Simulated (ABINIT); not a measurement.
Planning a run of ABINIT 10.8.3 on AlP (P6_3mc). The input:

```
acell 3*1.0 Angstrom
rprim 
  3.863482788917 0.000000000021 0.000000000000
  -1.931741394477 3.345874242275 0.000000000000
  0.000000000000 0.000000000000 6.341443150000
ntypat 2
znucl 13 15
natom 4
typat 1 1 2 2
xred 
  0.333333333333 0.666666666667 0.000069000000
  0.666666666667 0.333333333333 0.500069000000
  0.333333333333 0.666666666667 0.374931000000
  0.666666666667 0.333333333333 0.874931000000
pp_dirpath "pseudos"
pseudos "Al.upf, P.upf"
ecut 18
ngkpt 3 3 2
nshiftk 1
shiftk 0 0 0
kptopt 1
chksymbreak 0
istwfk *1
occopt 1
irdwfk 1
optdriver 4
nband 117
gwcalctyp 0
ecutsigx 18
symsigma 1
nkptgw 2
kptgw 
  0.0000000000 0.0000000000 0.0000000000
  0.3333333333 0.3333333333 0.0000000000
bdgw 
  7 10
  6 11
ecuteps 6.5
irdscr 1
ppmodel 1
indata_prefix "in"
outdata_prefix "out"
tmpdata_prefix "tmp"
```

```sh
OMP_NUM_THREADS=1 mpirun -n 4 abinit run.abi > log
```

Q: Estimate wall time and host memory on 4 MPI ranks of Arm Neoverse V2, shared host.

It took 16 s; on shared hardware allow 8.2 s to 33 s. Peak host memory was 0.73 GiB.

[Paths, hosts, dates, memory and timing lines, banners, echoed tables and standing remarks are left out of the program output.]

[Logs are printed without paths, hosts, clocks, repeated set-up lines and the standing remarks that a program may print on its own settings, such as how far it seeks lower states.]

[Runs of the session that timed out or met a known fault of the program may be left out.]

[Hosts, paths, dates, database ids (printed as entryN), source tags and the programs' standing remarks are cut or masked in the printed files.]

[G0W0 gaps are taken among the corrected bands and points alone; a level outside them can change the order at an edge.]

[Where the unnamed code stands beside ABINIT at settings called matched, ABINIT's density can come from a denser mesh and the files from another edition; pairs whose starting gaps differed by over 0.03 eV were left out, so agreement reads better than it is.]
